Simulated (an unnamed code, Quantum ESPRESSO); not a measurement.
**GaN (P6_3mc): zone-centre phonons**

Wanted: the vibrations of GaN (P6_3mc) at Γ, by two programs.

Main program and level: Quantum ESPRESSO 7.5; DFT LDA, scalar-relativistic, plane waves, JTH PAW pseudopotentials.

**What experiment says.**

“Vacancy defect in bulk and at (10overline10) surface of GaN: A combined first-principles theoretical and experimental analysis” (2017, arxiv:1710.05670) quotes from earlier work for GaN, wurtzite (bulk w-GaN, literature): lattice constant a (a, Expt. column of Table I) 3.189 Å; lattice constant c (c, Expt. column of Table I) 5.186 Å.

For GaN, wurtzite (literature value used as model input), “Temperature dependent photon emission spectra of free excitons in phonon field of GaN” (2005, arxiv:cond-mat/0501724) quotes earlier work: static dielectric constant (low-frequency dielectric constant, quoted measured value) 8.9 [literature value used as a model input; the paper later calls it measured; direction and …].

For GaN, wurtzite ((0001) GaN substrate, no acoustic wave, 300 K), “Optical phonon modulation in semiconductors by surface acoustic waves” (2016, arxiv:1601.01883) gives, by Raman backscattering, 473 nm excitation: Raman mode (E2(high)) 570 cm⁻¹.

The database entry behind the starting cell differs from later determinations by our own check (about 0.3 % short, ideal inner coordinate), so it need not match the best structure at ambient conditions.

## (1) Set-up

The structure is hexagonal, space group P6_3mc (No. 186). Conventional cell: a = 3.180 Å, b = 3.180 Å, c = 5.166 Å, α = 90.00°, β = 90.00°, γ = 120.00°. Nearest to Ga lie 4 N at 1.94 to 1.95 Å. N has 4 Ga at 1.94 to 1.95 Å nearest. Farther neighbours and most contacts between anions are not listed.

Coordinates:

```
CELL_PARAMETERS angstrom
3.18000 0.00000 0.00000
-1.59000 2.75396 0.00000
0.00000 0.00000 5.16600
ATOMIC_POSITIONS crystal
Ga 0.33333 0.66667 0.00000
Ga 0.66667 0.33333 0.50000
N 0.33333 0.66667 0.37500
N 0.66667 0.33333 0.87500
```

## (2) A probe with smearing

Before anything dear is run, a loose run with smearing shows whether this is a metal and how far the cell is from rest.

File probe.in:

```
&control
   calculation = 'scf'
   prefix = 'x'
   outdir = './tmp'
   pseudo_dir = './pseudo'
   tprnfor = .true.
   tstress = .true.
   verbosity = 'high'
/
&system
   ibrav = 4
   celldm(1) = 6.00932908
   celldm(3) = 1.6245283
   nat = 4
   ntyp = 2
   ecutwfc = 50.0
   ecutrho = 250.0
   occupations = 'smearing'
   smearing = 'gaussian'
   degauss = 0.01
/
&electrons
   conv_thr = 1.0d-07
   mixing_beta = 0.7
   electron_maxstep = 100
/
ATOMIC_SPECIES
 Ga     69.7230  Ga.upf
 N      14.0070  N.upf
ATOMIC_POSITIONS crystal
 Ga     0.333333330   0.666666670   0.000000000
 Ga     0.666666670   0.333333330   0.500000000
 N      0.333333330   0.666666670   0.375000000
 N      0.666666670   0.333333330   0.875000000
K_POINTS automatic
 6 6 4 0 0 0
```

Launch:

```console
OMP_NUM_THREADS=1 mpirun -n 4 pw.x -nk 4 -in probe.in > probe.out
```

The log of the run:

```text
[banners, grids, parts of the stress and lines that vanish by symmetry left out]
Program PWSCF v.7.5
     file Ga.upf: wavefunction(s)  0S 4P 0P 3D 0D renormalized
     file N.upf: wavefunction(s)  0S 0P renormalized
[...]
kinetic-energy cutoff     =      50.0000  Ry
     charge density cutoff     =     250.0000  Ry
     scf convergence threshold =      1.0E-07
[...]
Exchange-correlation= SLA PW NOGX NOGC
                           (   1   4   0   0   0   0   0)
[...]
12 Sym. Ops. (no inversion) found ( 6 have fractional translation)
[...]
(     0          1          0      )
                  (     0          0          1      )
[...]
(  0.0000000  1.0000000  0.0000000 )
                  (  0.0000000  0.0000000  1.0000000 )
[...]
(     0         -1          0      )       (  0.0000000 )
[...]
(     0          0          1      )
[...]
( -0.8660254 -0.5000000  0.0000000 )
                  (  0.0000000  0.0000000  1.0000000 )
[...]
number of k points=    21  Gaussian smearing, width (Ry)=  0.0100
[...]
End of self-consistent calculation
[...]
the Fermi energy is    11.6253 ev
!    total energy              =    -599.80387359 Ry
[...]
convergence has been achieved in   8 iterations
[...]
atom    1 type  1   force =     0.00000000    0.00000000   -0.00495894
     atom    2 type  1   force =    -0.00000000   -0.00000000   -0.00495894
     atom    3 type  2   force =    -0.00000000   -0.00000000    0.00495894
     atom    4 type  2   force =     0.00000000    0.00000000    0.00495894
[...]
Total force =     0.009918     Total SCF correction =     0.000212
[...]
total   stress  (Ry/bohr**3)                   (kbar)     P=      -37.97
[...]
XML data file, charge density, pseudopotentials, collected wavefunctions

   JOB DONE.
```

The job ended after 5.4 s (4 MPI ranks of Arm Neoverse V1, shared host; 21 s of CPU time).

This step gave:

* volume per atom: 11.31 Å³
* pressure: -3.797 GPa
* gap on the k-mesh: 1.965 eV

A gap of 2.0 eV opens on this mesh, so the crystal is taken as an insulator; the start stands at -3.8 GPa.

## (3) Relaxing the cell and atoms

The relaxation runs at a cutoff a fifth above that of the response, since stress converges more slowly with the basis than frequencies do. Forces and stress are brought to rest with tight thresholds.

File relax.in:

```
&control
   calculation = 'vc-relax'
   prefix = 'x'
   outdir = './tmp'
   pseudo_dir = './pseudo'
   tprnfor = .true.
   tstress = .true.
   forc_conv_thr = 2.0d-05
   etot_conv_thr = 1.0d-07
   nstep = 40
/
&system
   ibrav = 4
   celldm(1) = 6.00932908
   celldm(3) = 1.6245283
   nat = 4
   ntyp = 2
   ecutwfc = 60
   ecutrho = 300.0
   occupations = 'fixed'
   nbnd = 20
/
&electrons
   conv_thr = 1.0d-11
   mixing_beta = 0.7
   electron_maxstep = 100
/
&ions
/
&cell
   press_conv_thr = 0.2
/
ATOMIC_SPECIES
 Ga     69.7230  Ga.upf
 N      14.0070  N.upf
ATOMIC_POSITIONS crystal
 Ga     0.333333330   0.666666670   0.000000000
 Ga     0.666666670   0.333333330   0.500000000
 N      0.333333330   0.666666670   0.375000000
 N      0.666666670   0.333333330   0.875000000
K_POINTS automatic
 9 9 6 0 0 0
```

Launch:

```console
OMP_NUM_THREADS=1 mpirun -n 4 pw.x -nk 4 -in relax.in > relax.out
```

The log of the run:

```text
[banners, grids, parts of the stress and lines that vanish by symmetry left out]
[banner, memory and clock lines left out]
Program PWSCF v.7.5

[...]
kinetic-energy cutoff     =      60.0000  Ry
     charge density cutoff     =     300.0000  Ry
     scf convergence threshold =      1.0E-11
[...]
energy convergence thresh.=      1.0E-07
     force convergence thresh. =      2.0E-05
     press convergence thresh. =      2.0E-01
     Exchange-correlation= SLA PW NOGX NOGC
                           (   1   4   0   0   0   0   0)
[...]
12 Sym. Ops. (no inversion) found ( 6 have fractional translation)
[...]
number of k points=    48
[...]
End of self-consistent calculation
[...]
highest occupied, lowest unoccupied level (ev):    10.3029   12.2695
!    total energy              =    -599.80497525 Ry
[...]
convergence has been achieved in  24 iterations
[...]
atom    1 type  1   force =     0.00000000   -0.00000000   -0.00489265
     atom    2 type  1   force =    -0.00000000    0.00000000   -0.00489265
     atom    3 type  2   force =     0.00000000   -0.00000000    0.00489265
     atom    4 type  2   force =     0.00000000    0.00000000    0.00489265
     Total force =     0.009785     Total SCF correction =     0.000001
[...]
total   stress  (Ry/bohr**3)                   (kbar)     P=      -42.30
[...]
number of bfgs steps    =   0
[...]
CELL_PARAMETERS (alat=  6.00932908)
[...]
ATOMIC_POSITIONS (crystal)
Ga               0.3333333300        0.6666666700       -0.0005011771
Ga               0.6666666700        0.3333333300        0.4994988229
N                0.3333333300        0.6666666700        0.3755011771
N                0.6666666700        0.3333333300        0.8755011771
[...]
New effective cutoffs (rho, wfc):  304.66   61.01
[...]
End of self-consistent calculation
[...]
highest occupied, lowest unoccupied level (ev):    10.6568   12.7664
!    total energy              =    -599.80607106 Ry
[...]
convergence has been achieved in  17 iterations
[...]
atom    1 type  1   force =    -0.00000000    0.00000000   -0.00092660
     atom    2 type  1   force =     0.00000000    0.00000000   -0.00092660
     atom    3 type  2   force =    -0.00000000   -0.00000000    0.00092660
     atom    4 type  2   force =    -0.00000000    0.00000000    0.00092660
     Total force =     0.001853     Total SCF correction =     0.000000
[...]
total   stress  (Ry/bohr**3)                   (kbar)     P=       -0.85
[...]
number of bfgs steps    =   1
[...]
CELL_PARAMETERS (alat=  6.00932908)
[...]
ATOMIC_POSITIONS (crystal)
[...]
New effective cutoffs (rho, wfc):  304.83   61.05
[...]
End of self-consistent calculation
[...]
highest occupied, lowest unoccupied level (ev):    10.6642   12.7773
!    total energy              =    -599.80607403 Ry
[...]
convergence has been achieved in   9 iterations
[...]
atom    1 type  1   force =     0.00000000    0.00000000   -0.00027618
     atom    2 type  1   force =     0.00000000   -0.00000000   -0.00027618
     atom    3 type  2   force =    -0.00000000   -0.00000000    0.00027618
     atom    4 type  2   force =     0.00000000   -0.00000000    0.00027618
     Total force =     0.000552     Total SCF correction =     0.000000
[...]
total   stress  (Ry/bohr**3)                   (kbar)     P=        0.20
[...]
number of bfgs steps    =   2
[...]
CELL_PARAMETERS (alat=  6.00932908)
[...]
ATOMIC_POSITIONS (crystal)
[...]
New effective cutoffs (rho, wfc):  304.80   61.04
[...]
End of self-consistent calculation
[...]
highest occupied, lowest unoccupied level (ev):    10.6626   12.7761
!    total energy              =    -599.80607443 Ry
[...]
convergence has been achieved in   7 iterations
[...]
atom    1 type  1   force =    -0.00000000   -0.00000000   -0.00011638
     atom    2 type  1   force =     0.00000000    0.00000000   -0.00011638
[...]
Total force =     0.000233     Total SCF correction =     0.000001
[...]
total   stress  (Ry/bohr**3)                   (kbar)     P=        0.07
[...]
number of bfgs steps    =   3
[...]
CELL_PARAMETERS (alat=  6.00932908)
[...]
ATOMIC_POSITIONS (crystal)
[...]
New effective cutoffs (rho, wfc):  304.74   61.03
[...]
End of self-consistent calculation
[...]
highest occupied, lowest unoccupied level (ev):    10.6611   12.7756
!    total energy              =    -599.80607470 Ry
[...]
convergence has been achieved in   7 iterations
[...]
Total force =     0.000041     Total SCF correction =     0.000000
[...]
total   stress  (Ry/bohr**3)                   (kbar)     P=       -0.03
[...]
number of bfgs steps    =   4
[...]
CELL_PARAMETERS (alat=  6.00932908)
[...]
ATOMIC_POSITIONS (crystal)
[...]
New effective cutoffs (rho, wfc):  304.73   61.03
[...]
End of self-consistent calculation
[...]
highest occupied, lowest unoccupied level (ev):    10.6612   12.7760
!    total energy              =    -599.80607472 Ry
[...]
convergence has been achieved in   8 iterations
[...]
atom    1 type  1   force =    -0.00000000   -0.00000000    0.00000897
     atom    2 type  1   force =     0.00000000   -0.00000000    0.00000897
     atom    3 type  2   force =     0.00000000   -0.00000000   -0.00000897
     atom    4 type  2   force =    -0.00000000   -0.00000000   -0.00000897
     Total force =     0.000018     Total SCF correction =     0.000000
[...]
total   stress  (Ry/bohr**3)                   (kbar)     P=       -0.00
[...]
bfgs converged in   6 scf cycles and   5 bfgs steps
[...]
End of BFGS Geometry Optimization
     Final enthalpy           =    -599.8060747170 Ry
     File ./tmp/x.bfgs deleted, as requested
[...]
CELL_PARAMETERS (alat=  6.00932908)
[...]
ATOMIC_POSITIONS (crystal)
[...]
N                0.3333333300        0.6666666700        0.3756922875
N                0.6666666700        0.3333333300        0.8756922875
[...]
Final scf calculation at the relaxed structure.
[...]
kinetic-energy cutoff     =      60.0000  Ry
     charge density cutoff     =     300.0000  Ry
     scf convergence threshold =      1.0E-13
[...]
press convergence thresh. =      2.0E-01
     Exchange-correlation= SLA PW NOGX NOGC
                           (   1   4   0   0   0   0   0)
[...]
12 Sym. Ops. (no inversion) found ( 6 have fractional translation)
[...]
number of k points=    48
[...]
End of self-consistent calculation
[...]
highest occupied, lowest unoccupied level (ev):    10.6612   12.7761
!    total energy              =    -599.80604440 Ry
[...]
convergence has been achieved in  15 iterations
[...]
atom    1 type  1   force =    -0.00000000    0.00000000    0.00001054
     atom    2 type  1   force =     0.00000000    0.00000000    0.00001054
     atom    3 type  2   force =     0.00000000    0.00000000   -0.00001054
     atom    4 type  2   force =    -0.00000000   -0.00000000   -0.00001054
     Total force =     0.000021     Total SCF correction =     0.000000
[...]
total   stress  (Ry/bohr**3)                   (kbar)     P=        0.16
[...]
XML data file, charge density, pseudopotentials, collected wavefunctions
```

Wall time 89 s (4 MPI ranks); 5.9 min of CPU time.

Relaxation path:

```csv
step,energy less that of the first step (eV),largest force (eV/Å),pressure (GPa),volume (Å³)
1,0.0000,0.1258,-4.23,45.24
2,-0.0149,0.0238,-0.08,44.27
3,-0.0150,0.0071,0.02,44.25
4,-0.0150,0.0030,0.01,44.25
5,-0.0150,0.0005,0.00,44.26
6,-0.0150,0.0002,0.00,44.26
7,-0.0145,0.0003,0.02,44.26
```

| conventional cell, symmetrised | before | after | change |
| --- | --- | --- | --- |
| a (Å) | 3.180 | 3.153 | -0.9 % |
| b (Å) | 3.180 | 3.153 | -0.9 % |
| c (Å) | 5.166 | 5.141 | -0.5 % |
| volume (Å³/atom) | 11.31 | 11.06 | -2.2 % |

The relaxed structure:

```
Ga N
1.0
     3.15290    0.00000    0.00000
    -1.57645    2.73049    0.00000
     0.00000    0.00000    5.14064
Ga N
2 2
Direct
  0.33333 0.66667 0.99931
  0.66667 0.33333 0.49931
  0.33333 0.66667 0.37569
  0.66667 0.33333 0.87569
```

The last row of the table of steps is pw.x's closing run on a basis chosen anew for the final cell, so its energy can jump.

Numbers from this step:

```
volume per atom   : 11.06 Å³
pressure          : 0.01533 GPa
gap on the k-mesh : 2.115 eV
```

The volume changes by -2.2 % from the cell with which this run began.

## (4) Self-consistent run for the response

Perturbation theory inherits every error of the wavefunctions, so the threshold is set near the limit of the arithmetic. With a gap, occupations are fixed, which also allows the response to an electric field.

File scf.in:

```
&control
   calculation = 'scf'
   prefix = 'x'
   outdir = './tmp'
   pseudo_dir = './pseudo'
   tprnfor = .true.
   tstress = .true.
/
&system
   ibrav = 4
   celldm(1) = 5.95812409
   celldm(3) = 1.63044675
   nat = 4
   ntyp = 2
   ecutwfc = 50.0
   ecutrho = 250.0
   occupations = 'fixed'
   nbnd = 20
/
&electrons
   conv_thr = 1.0d-12
   mixing_beta = 0.7
   electron_maxstep = 100
/
ATOMIC_SPECIES
 Ga     69.7230  Ga.upf
 N      14.0070  N.upf
ATOMIC_POSITIONS crystal
 Ga     0.333333333   0.666666667  -0.000692288
 Ga     0.666666667   0.333333333   0.499307712
 N      0.333333333   0.666666667   0.375692288
 N      0.666666667   0.333333333   0.875692288
K_POINTS automatic
 9 9 6 0 0 0
```

Launch:

```console
OMP_NUM_THREADS=1 mpirun -n 4 pw.x -nk 4 -in scf.in > scf.out
```

The log of the run:

```text
[banners, grids, parts of the stress and lines that vanish by symmetry left out]
[banner, memory and clock lines left out]
Program PWSCF v.7.5

[...]
kinetic-energy cutoff     =      50.0000  Ry
     charge density cutoff     =     250.0000  Ry
     scf convergence threshold =      1.0E-12
[...]
Exchange-correlation= SLA PW NOGX NOGC
                           (   1   4   0   0   0   0   0)
[...]
12 Sym. Ops. (no inversion) found ( 6 have fractional translation)
[...]
number of k points=    48
[...]
End of self-consistent calculation
[...]
highest occupied, lowest unoccupied level (ev):    10.6608   12.7758
!    total energy              =    -599.80527999 Ry
[...]
convergence has been achieved in  21 iterations
[...]
atom    1 type  1   force =     0.00000000   -0.00000000    0.00000794
     atom    2 type  1   force =     0.00000000    0.00000000    0.00000794
     atom    3 type  2   force =     0.00000000    0.00000000   -0.00000794
     atom    4 type  2   force =     0.00000000   -0.00000000   -0.00000794
     Total force =     0.000016     Total SCF correction =     0.000000
[...]
total   stress  (Ry/bohr**3)                   (kbar)     P=       -3.26
[...]
XML data file, charge density, pseudopotentials, collected wavefunctions
```

The job ended after 17 s (4 MPI ranks).

Read from the output:

| Property | Result |
| --- | --- |
| pressure | -0.326 GPa |

The cell stands at -0.33 GPa, close enough for stiff modes, while soft ones can move.

(Continued in part 2 of 4.)

[Host names and launcher messages were left out of these logs when they were recorded.]

[Logs are printed without paths, hosts, clocks, repeated set-up lines and the standing remarks that a program may print on its own settings, such as how far it seeks lower states.]

[Hosts, paths, dates, database ids (printed as entryN), source tags and the programs' standing remarks are cut or masked in the printed files.]
